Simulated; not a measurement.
# The PbSe/SnTe superlattice along [001]: levels across the interface

Wanted: how the levels line up in the PbSe/SnTe superlattice along [001]. Spin–orbit coupling is left out of the bands throughout.

Main program and level: unnamed code; DFT, LDA, plane-wave PAW, default files, scalar-relativistic.

## (1) Set-up

The cell holds 16 atoms: 4 Pb, 4 Se, 4 Sn and 4 Te. Cell: a = 4.456 Å, b = 4.456 Å, c = 24.525 Å, α = 90.0°, β = 90.0°, γ = 90.0°. It derives from PbSe and SnTe. How the cell was made: superlattice; lower half PbSe; upper half SnTe; 4 atomic planes a side; in-plane lattice 6.3017 Å as the cubic edge. The structure's axis is c.

## (2) Layer-resolved bands, DOS and potential

The main run: states along the in-plane path, weighed by the side they lie on, with the projected DOS and the planar potential.

input.yaml

```yaml
crystal:
  lattice:
    - [4.455974803, 0.0, 0.0]
    - [0.0, 4.455974803, 0.0]
    - [0.0, 0.0, 24.5254390999]
  atoms:
    - { symbol: Pb, position: [0.0, 0.0, -0.0001136295] }
    - { symbol: Se, position: [0.5, 0.5, -0.0045248012] }
    - { symbol: Pb, position: [0.5, 0.5, 0.1203453771] }
    - { symbol: Se, position: [0.0, 0.0, 0.1218479798] }
    - { symbol: Pb, position: [0.0, 0.0, 0.242645634] }
    - { symbol: Se, position: [0.5, 0.5, 0.2416267782] }
    - { symbol: Pb, position: [0.5, 0.5, 0.36320642] }
    - { symbol: Se, position: [0.0, 0.0, 0.3680699735] }
    - { symbol: Sn, position: [0.0, 0.0, 0.4856773582] }
    - { symbol: Te, position: [0.5, 0.5, 0.492167535] }
    - { symbol: Sn, position: [0.5, 0.5, 0.6197686946] }
    - { symbol: Te, position: [0.0, 0.0, 0.6171937534] }
    - { symbol: Sn, position: [0.0, 0.0, 0.7433198737] }
    - { symbol: Te, position: [0.5, 0.5, 0.746338078] }
    - { symbol: Sn, position: [0.5, 0.5, 0.8773263257] }
    - { symbol: Te, position: [0.0, 0.0, 0.8713504877] }
kpoints:
  mp_grid: { grid: [6, 6, 1] }
scf:
  occupations: { method: fermi_dirac, width: 0.02 }
  n_extra_bands: 24
hamiltonian:
  xc: lda
  pseudopotentials: { kind: paw }
output:
  forces: true
  stress: true
  write_potential: true
  volumetric_format: []
  dos:
    projected: true
    de: 0.05
    e_range: [-30, 12]
    nscf_kmesh: { grid: [8, 8, 2] }
    method: { smearing: { sigma: 0.1, scheme: gaussian } }
  eigenstates:
    kpoints:
      - [0.5, 0.5, 0.0]
      - [0.46428571, 0.46428571, 0.0]
      - [0.42857143, 0.42857143, 0.0]
      - [0.39285714, 0.39285714, 0.0]
      - [0.35714286, 0.35714286, 0.0]
      - [0.32142857, 0.32142857, 0.0]
      # [... 26 more points ...]
      - [0.5, 0.4, 0.0]
      - [0.5, 0.45, 0.0]
    e_range: [-8.0, 6.0]
    unfold:
      supercell_matrix: [[1, 0, 0], [0, 1, 0], [0, 0, 1]]
      layers: { axis: 3, edges: [0.06207, 0.18207, 0.55621, 0.67621] }
```

Command:

```bash
dft run input.yaml --threads 3 --pin off --max-ram 8192MiB --backend cpu --events-out ev --progress --plain --runs-dir out
```

Numbers of over 12 decimals in the logs are rounded to 6 here.

Output:

```text
scf.n_extra_bands = 24 over 120 filled bands (N_el = 240.0): the run solves 144 bands
Engine: dft, x86_64-unknown-linux-gnu
Pseudopotentials: kind: paw
Pseudopotential: Pb, paw, valence charge 14, recommended cutoff 420 eV (normal), Pb.paw
Pseudopotential: Se, paw, valence charge 16, recommended cutoff 420 eV (normal), Se.paw
Pseudopotential: Sn, paw, valence charge 14, recommended cutoff 420 eV (normal), Sn.paw
Pseudopotential: Te, paw, valence charge 16, recommended cutoff 420 eV (normal), Te.paw
Functional definition: SPW92
  exchange = slater_x
  correlation = pw_c
Crystal: 16 atoms, lattice volume = 486.970 Å³
Basis set: ecut = 420 eV, 9577 PW (Γ)
Bands: 144, of which v1, the nominal top of the filled ones, is band 120 counted from 1 (119 counted from 0)
Symmetry: 8 space group operations
Space group: P4mm (ITA 99), of the structure as read, at distance tolerance 7.9e-5 Å
k-points: 10 of 36
Non-local potential: Pb, projectors of the file, l = 0: 2, l = 1: 2, l = 2: 2, l = 3: 2
Non-local potential: Se, projectors of the file, l = 0: 2, l = 1: 2, l = 2: 3, l = 3: 1
Non-local potential: Sn, projectors of the file, l = 0: 2, l = 1: 2, l = 2: 2, l = 3: 2
Non-local potential: Te, projectors of the file, l = 0: 2, l = 1: 2, l = 2: 2, l = 3: 2
PAW form: soft (Blöchl's): semilocal exchange-correlation on the pseudo side does not see the compensation charge
PAW frozen core: Pb, regenerated for the run's functional, and the local potential with it (the file was generated under x = pbe(κ = 0.804, μ = 0.219515), c = pbe(β = 0.066725))
PAW frozen core: Se, regenerated for the run's functional, and the local potential with it (the file was generated under x = pbe(κ = 0.804, μ = 0.219515), c = pbe(β = 0.066725))
PAW frozen core: Sn, regenerated for the run's functional, and the local potential with it (the file was generated under x = pbe(κ = 0.804, μ = 0.219515), c = pbe(β = 0.066725))
PAW frozen core: Te, regenerated for the run's functional, and the local potential with it (the file was generated under x = pbe(κ = 0.804, μ = 0.219515), c = pbe(β = 0.066725))
PAW one-centre angular grid: Pb, 590 points (default); XC on 64 Gauss nodes
PAW one-centre angular grid: Se, 590 points (default); XC on 64 Gauss nodes
PAW one-centre angular grid: Sn, 590 points (default); XC on 64 Gauss nodes
PAW one-centre angular grid: Te, 590 points (default); XC on 64 Gauss nodes
Initial density: superposition of atomic densities (neutral atoms: chi_scale 0, normalization atom), corrected by the library's trained network
Initial wavefunctions: pseudopotential atomic-orbital guess
Functional: x = slater, c = lda
SCF iter   1: F=—  HF=-118775.341414 eV  |F-HF|=—  |Δ(HF+E_count)|=         —  Δρ=4.72e-3  dr2=7.32e-2  ethr=1.77e-3  ⟨swp⟩=6.5  Hψ=5457  notcnv=0  defer=14
preconditioner: auto → Resta (q_TF=auto, 2.425 Å⁻¹)  ε∞=3.0  [insulator: Δε(μ)=0.240 eV  Ē_g=15.162 eV  σ=0.020 eV  W_gap=1.00  n_scr=122 (ndim 8)  ℏωp=21.3 eV  f_vac=0.016  D(μ)=0.05/eV (n_scr^D=0)  ε∞_Penn≈3.0]
SCF iter   2: F=—  HF=-118775.305314 eV  |F-HF|=—  |Δ(HF+E_count)|=   3.61e-2  Δρ=2.41e-3  dr2=3.07e-2  ethr=3.05e-5  ⟨swp⟩=2.6  Hψ=2582  notcnv=0  defer=171
SCF iter   3: F=—  HF=-118775.306729 eV  |F-HF|=—  |Δ(HF+E_count)|=   1.41e-3  Δρ=1.04e-3  dr2=1.14e-1  ethr=1.28e-5  ⟨swp⟩=3.3  Hψ=2391  notcnv=0  defer=171  recentre
SCF iter   4: F=—  HF=-118775.299698 eV  |F-HF|=—  |Δ(HF+E_count)|=   7.03e-3  Δρ=3.69e-4  dr2=1.69e-3  ethr=1.28e-5  ⟨swp⟩=2.6  Hψ=1520  notcnv=0  defer=171
SCF iter   5: F=—  HF=-118775.299482 eV  |F-HF|=—  |Δ(HF+E_count)|=   2.16e-4  Δρ=1.24e-4  dr2=7.32e-5  ethr=7.05e-7  ⟨swp⟩=1.6  Hψ=1825  notcnv=0  defer=171
SCF iter   6: F=—  HF=-118775.299552 eV  |F-HF|=—  |Δ(HF+E_count)|=   7.05e-5  Δρ=3.61e-5  dr2=1.92e-4  ethr=3.05e-8  ⟨swp⟩=2.0  Hψ=2468  notcnv=0  defer=171
SCF iter   7: F=—  HF=-118775.299544 eV  |F-HF|=—  |Δ(HF+E_count)|=   8.33e-6  Δρ=2.30e-5  dr2=4.16e-5  ethr=3.05e-8  ⟨swp⟩=2.0  Hψ=1447  notcnv=0  defer=171
SCF iter   8: F=—  HF=-118775.299542 eV  |F-HF|=—  |Δ(HF+E_count)|=   1.86e-6  Δρ=1.16e-5  dr2=2.38e-6  ethr=1.73e-8  ⟨swp⟩=1.9  Hψ=1375  notcnv=0  defer=171
SCF iter   9: F=—  HF=-118775.299542 eV  |F-HF|=—  |Δ(HF+E_count)|=   9.00e-8  Δρ=4.11e-6  dr2=1.19e-7  ethr=9.94e-10  ⟨swp⟩=2.0  Hψ=1459  notcnv=0  defer=171
SCF iter  10: F=-118775.299542 eV  HF=-118775.299542 eV  |F-HF|=6.05e-9  |Δ(HF+E_count)|=   1.95e-8  Δρ=1.13e-6  dr2=1.57e-8  ethr=4.17e-11  ⟨swp⟩=15.7  Hψ=11688  notcnv=0
SCF 1 converged in 10 iterations: F = -118775.299542 eV  dr2 = 1.57e-8
  greatest PAW one-centre occupation: 1.000 electrons in one spin orbital (limit 2), on the Se atom at site 3 (counted from 0), in its partial waves of l = 2
NSCF: frozen V_eff on 30 k-points
NSCF: frozen V_eff on 34 k-points
SCF converged after 10 iterations
Free energy (F): -118775.299542 eV
Harris-Foulkes:  -118775.299542 eV  (|F-HF|=6.05e-9)
Internal energy: -118775.299410 eV  (E = F + TS)
E sigma→0 (E₀):  -118775.299476 eV
Entropy (-TS):   -0.000132 eV (-0.008 meV/atom)
Fermi energy:    8.862300 eV
--- Per-component energies (eV) ---
  E_band       = -3240.897251
  E_kinetic    = 3097.698419
  E_local      = -23187.995154  (includes V_loc(G=0)·N_el)
  E_nonlocal   = -2273.116357
  E_hartree    = 12139.140341
  E_xc         = -3305.905335
  E_vxc        = -1744.728066  (∫ρ·V_xc dr)
  E_paw        = -81718.221101  (= ΣΔE_a)
  E_vpaw       = -3411.042050  (= ΣTr[D̂ρ^β])
  E_aug_tail   = -0.002873  (compensation charges beyond the density's cutoff)
  E_ewald      = -23539.870182
  E_core_change = 12.972832  (= ΣΔE_core)
  E_smearing   = -0.000132  (= −TS)
  E_closure    = 0.000000  (closes the sum)
  Σ components = -118775.299542   (vs F -118775.299542, Δ=0.00e0)
--- Forces (eV/Å), atoms counted from 1 ---
  atom   1  Pb    -0.00000000     0.00000000     0.00559175
  atom   2  Se     0.00000000     0.00000000    -0.00259315
  atom   3  Pb     0.00000000     0.00000000     0.00225868
  atom   4  Se     0.00000000     0.00000000    -0.00046654
  atom   5  Pb    -0.00000000     0.00000000     0.00357531
  atom   6  Se     0.00000000     0.00000000    -0.00373711
  atom   7  Pb     0.00000000     0.00000000     0.00024237
  atom   8  Se    -0.00000000     0.00000000    -0.00372666
  atom   9  Sn    -0.00000000     0.00000000     0.00388536
  atom  10  Te    -0.00000000     0.00000000     0.00108128
  atom  11  Sn     0.00000000     0.00000000     0.00449887
  atom  12  Te    -0.00000000     0.00000000     0.00310593
  atom  13  Sn     0.00000000     0.00000000    -0.00055157
  atom  14  Te    -0.00000000     0.00000000    -0.00685883
  atom  15  Sn     0.00000000     0.00000000     0.00168668
  atom  16  Te     0.00000000     0.00000000    -0.00801948
  max |Σ_I F_I| component: 2.71e-5 eV/Å
--- Stress (GPa, compression-positive) ---
       -3.690630       0.000000      -0.000000
        0.000000      -3.690630       0.000000
       -0.000000       0.000000       0.003522
  P = ⅓ Tr σ = -2.4592 GPa (-24.592 kbar)
--- Band table (eV; the first three rows and the last of 10) ---
  k-point 0: bands = [... 116 lower, 7.0206, 7.2152, 7.8142, 7.8245, 10.7446, 10.8683, 10.9790, 11.1927, ... 20 higher]
  k-point 1: bands = [... 116 lower, 7.3994, 7.4964, 7.7607, 7.8957, 10.4152, 10.5334, 10.9274, 10.9654, ... 20 higher]
  k-point 2: bands = [... 116 lower, 7.8477, 8.1848, 8.3325, 8.6471, 9.4826, 9.4881, 9.6843, 9.8554, ... 20 higher]
  k-point 9: bands = [... 116 lower, 6.4196, 6.4200, 8.1636, 8.1661, 10.1701, 10.1761, 11.6007, 11.6007, ... 20 higher]
```

It took 4.7 min on 3 threads of Intel Xeon at 2.80GHz (Skylake/Cascade Lake), shared host; peak memory 2.4 GiB; 13 min of CPU time.

The column dr2 measures how far the density is from self-consistency, as an energy; F and HF (Harris–Foulkes) agree once it is small.

Numbers from this step:

```yaml
free_energy: -118775.2995 eV
energy_at_zero_smearing: -118775.2995 eV
fermi_energy: 8.862 eV
symmetry_operations: 8
pressure: -2.459 GPa
zero_of_energy: valence-band maximum
share_of_occupied_states_in_no_projected_shell: 0.0027 of the occupied states in the window
```

A(k,E), total over k along the path and E. Zero: top of the filled bands on the mesh.

Ten even steps from '_' (0.2 eV⁻¹) to '@' (13.8 eV⁻¹), each cell a mean:
```
====++++++++++++****++++**%%@@%%++==--..::::..________..++++++##++====
++++**##**++==::::::==####**==**@@##==--..__..::------++++%%@@##**++++
::::::::++--::::::..--====::::::--####++==--::......::==++++==::::::::
________..==::....--====------------**##**==::..__..====++--__________
..________..==========--..........::--++++##**==--++==++--__________..
..........::--++++==::______________..::==++##%%%%****--..............
______________..::..____________________..====++**++==::..____________
__________________________________________..==++====..________________
..........__..::--::::________________..::::::::------................
______....::------------::::::::::::----------======----........______
__________::--==++++======------====++++==++##%%%%**--==--____________
......::==--------==**++++********++++**%%%%**++==****--====::........
------==----==------==**++++++++++**##**++==--::::--**##******++------
----====**##++==::::::--++++++++**++==::::::::::::::--****====++==----
****++++++--::--========--------::::..::::............::**##**++++****
======++----------::..................______....________..--**========
==++++----::::......______......______..____________________..==++++==
----....______________..............____________________________..----
____________________..............__..________________________________
......________..........................________________________......
::::::::::..............__________..........______________..::::::::::
______....::::....______..........____..::::::::::::::::::::::..______
```
Columns: k along the path (Å⁻¹) from 0 to 2.41; rows upwards: E (eV) from -7.58 to 4.10.

A(k,E), PbSe middle over k along the path and E. Zero: top of the filled bands on the mesh.

Values in eV⁻¹, 12 rows by 16 columns, each cell a mean:
```
1.11 1.22 0.99 0.97 0.94 1.25 1.54 1.35 0.61 0.34 0.32 0.35 0.51 1.12 1.32 1.11
0.18 0.44 0.59 0.35 0.54 0.67 0.36 0.58 1.21 0.80 0.38 0.31 0.78 0.93 0.40 0.18
0.21 0.21 0.52 0.68 0.67 0.40 0.26 0.30 0.58 1.00 1.05 0.94 0.83 0.34 0.19 0.21
0.07 0.09 0.18 0.45 0.30 0.05 0.04 0.05 0.10 0.51 0.77 0.86 0.56 0.23 0.11 0.07
0.16 0.15 0.13 0.16 0.14 0.08 0.07 0.07 0.09 0.20 0.47 0.49 0.23 0.16 0.16 0.16
0.08 0.10 0.31 0.79 0.74 0.53 0.40 0.46 0.63 0.75 1.02 1.07 0.65 0.16 0.09 0.08
0.47 0.58 0.71 0.67 0.97 1.09 1.11 1.13 1.17 1.29 1.06 0.97 1.01 0.93 0.58 0.47
0.91 0.95 1.01 0.76 0.59 0.82 0.93 0.88 0.73 0.52 0.42 0.44 0.84 1.00 0.93 0.91
0.71 0.82 0.64 0.51 0.40 0.30 0.30 0.28 0.22 0.17 0.17 0.21 0.23 0.63 0.91 0.71
0.56 0.31 0.13 0.07 0.11 0.13 0.13 0.13 0.11 0.06 0.03 0.02 0.03 0.05 0.24 0.56
0.06 0.04 0.03 0.03 0.04 0.05 0.06 0.05 0.04 0.02 0.01 0.01 0.01 0.02 0.04 0.06
0.03 0.03 0.03 0.03 0.12 0.26 0.29 0.27 0.15 0.04 0.03 0.02 0.03 0.03 0.03 0.03
```
Columns: k along the path (Å⁻¹) from 0 to 2.41; rows upwards: E (eV) from -7.58 to 4.10.

A(k,E), SnTe middle over k along the path and E. Zero: top of the filled bands on the mesh.

Ten even steps from '_' (0.03 eV⁻¹) to '@' (1.86 eV⁻¹), each cell a mean:
```
::::::======::==++****++++**##**====--........________..**==**==--::::
----==++++==--..__..::++++==--++####++--..__..::::::--++--####++==----
----::::------::....::--++--------**++====::........----==++::..::----
__________--::::..--====----------::****++==::____..==--**..__________
____________==--====--::............::++++++++--::==--**..____________
............::==++==::________________..==**##%%@@**##::__............
______________......____________________..::++**##**::....____________
__________________..____________________..::========..________________
..........__..======--..____________..::--::::--==++++::..............
______....::==::--::::----::::::----==--::::--==--::--==........______
__________::::==--++++--==------==========**####%%**::::--____________
......::--::--::..::==++==++++++======**##**==::..==##----==::........
::::----::----::::::::==++========****==--::::::::::==##**++++==--::::
::::----++**==--::::::::--++++++++--::......::::..::::==++======--::::
++++==++==::::------==--::::::::............__..........==**++====++++
--======--::::--::..................______________________::++======--
======::::::::......____....::....__________________________..==++====
----::..____________..::::::::::::::____________________________..----
__________________::::..............::..______________________________
----::........::::......::------::......::______________________::----
--======----::::::----::..______..----::..::..__________..::========--
____..::::------::..________________..--==------========++==--::..____
```
Columns: k along the path (Å⁻¹) from 0 to 2.41; rows upwards: E (eV) from -7.58 to 4.10.

Peaks of A(k,E) at the labelled points: for each region the eleven nearest the zero at most, each over 6 % of that point's highest, less those above the energy where the solved bands run out; weight and spread sum the levels within three half widths or 0.3 eV, so near peaks share levels. Peaks of the spectral function, the first 40 of 87 rows:

```tsv
point	weight on	E (eV)	A (1/eV)	weight near the peak	rms spread of levels (eV)
M	total	-4.9	10.49	6	0.11
M	total	-4.32	8.871	4	0.053
M	total	-3.54	13.3	8	0.169
M	total	-3.18	6.598	8	0.169
M	total	-2.36	8.678	4	0.028
M	total	-0.58	4.456	2	0.001
M	total	1.44	4.474	2	0.003
M	total	2.86	5.185	2	0
M	total	3.6	16.28	8	0.047
M	PbSe middle	-4.88	1.39	0.688	0.09
M	PbSe middle	-4.32	1.118	0.503	0.052
M	PbSe middle	-3.54	1.6	1.087	0.186
M	PbSe middle	-3.18	1.07	1.087	0.186
M	PbSe middle	-2.36	1.08	0.494	0.028
M	PbSe middle	-0.58	0.402	0.177	0.001
M	PbSe middle	1.42	0.529	0.237	0.002
M	PbSe middle	3.6	2.369	1.15	0.042
M	SnTe middle	-5.1	1.162	0.778	0.12
M	SnTe middle	-4.92	1.163	0.778	0.12
M	SnTe middle	-4.32	1.102	0.498	0.053
M	SnTe middle	-3.56	1.599	0.874	0.15
M	SnTe middle	-2.34	1.011	0.465	0.027
M	SnTe middle	-0.58	0.689	0.313	0.001
M	SnTe middle	1.42	0.528	0.235	0.002
M	SnTe middle	2.86	0.988	0.427	0
M	SnTe middle	3.6	1.48	0.695	0.036
Γ	total	-3.92	5.296	2	0.015
Γ	total	-3.22	11.09	6	0.101
Γ	total	-2.7	9.612	4	0.047
Γ	total	-2.1	11.98	8	0.178
Γ	total	-1.76	9.06	9	0.22
Γ	total	-0.92	4.923	2	0.005
Γ	total	2.16	5.716	4	0.165
Γ	total	2.68	4.242	4	0.285
Γ	total	3.02	4.268	3	0.258
Γ	total	3.7	16.54	13	0.207
Γ	total	3.96	13.44	12	0.166
Γ	PbSe middle	-3.92	0.669	0.249	0.012
Γ	PbSe middle	-3.38	1.288	0.802	0.11
Γ	PbSe middle	-3.22	1.272	0.802	0.11
```

(Continued in part 2 of 3.)

[Logs are printed without paths, hosts, clocks, repeated set-up lines and the standing remarks that a program may print on its own settings, such as how far it seeks lower states.]

[Hosts, paths, dates, database ids (printed as entryN), source tags and the programs' standing remarks are cut or masked in the printed files.]

[Maps of the electrostatic potential energy from the program leave out the sawtooth potential of an applied field or a dipole correction, so their vacuum need not be flat; work functions include it.]
